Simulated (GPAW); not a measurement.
Entries from a set of simulations; values are calculated unless marked as measured.

```cif
data_gan
_symmetry_space_group_name_H-M 'F-43m'
_symmetry_Int_Tables_number 216
_cell_length_a 4.5070
_cell_length_b 4.5070
_cell_length_c 4.5070
_cell_angle_alpha 90.000
_cell_angle_beta 90.000
_cell_angle_gamma 90.000
_cell_volume 91.55
loop_
_atom_site_label
_atom_site_type_symbol
_atom_site_symmetry_multiplicity
_atom_site_Wyckoff_symbol
_atom_site_fract_x
_atom_site_fract_y
_atom_site_fract_z
_atom_site_occupancy
Ga1 Ga 4 a 0.00000 0.00000 0.00000 1
N1 N 4 d 0.25000 0.25000 0.75000 1
_calc_subject 'Optical response of GaN'
_calc_method 'DFT, PBE, plane-wave PAW (GPAW data sets), scalar-relativistic, RPA, optical limit (and 2 further levels or steps)'
_calc_program 'GPAW 26.7.0'
_calc_settings_of_one_run 'response mesh 14×14×14, line width 0.12 eV, local field cutoff 50 eV, cutoff 550 eV, RPA kernel'
_calc_cost '3 runs, 38 s in all on 1 thread of Arm Neoverse V1, shared host (the runs of this entry)'
_calc_notes 'Excitons and phonon-assisted transitions are missing; PBE gaps are as a rule too small, which pulls the onset down and ε∞ up. Distinct maxima of Im ε, read by a parabola through the highest points, lie at 6.72 eV (8.3), 7.05 eV (8.3), 7.48 eV (7.7) and 7.78 eV (7.9).'
_calc_electronic_dielectric_constant_eps_infinity_mean_over_x_y_and_z_by_symmetry_where_fewer_were_run_rpa '5.74'
_calc_main_peak_of_im_epsilon_first_axis '7.05 eV'
```

[Machine, clock and banner lines and Python warnings are left out of the logs.]

[Logs are printed without paths, hosts, clocks, repeated set-up lines and the standing remarks that a program may print on its own settings, such as how far it seeks lower states.]

[Hosts, paths, dates, database ids (printed as entryN), source tags and the programs' standing remarks are cut or masked in the printed files.]
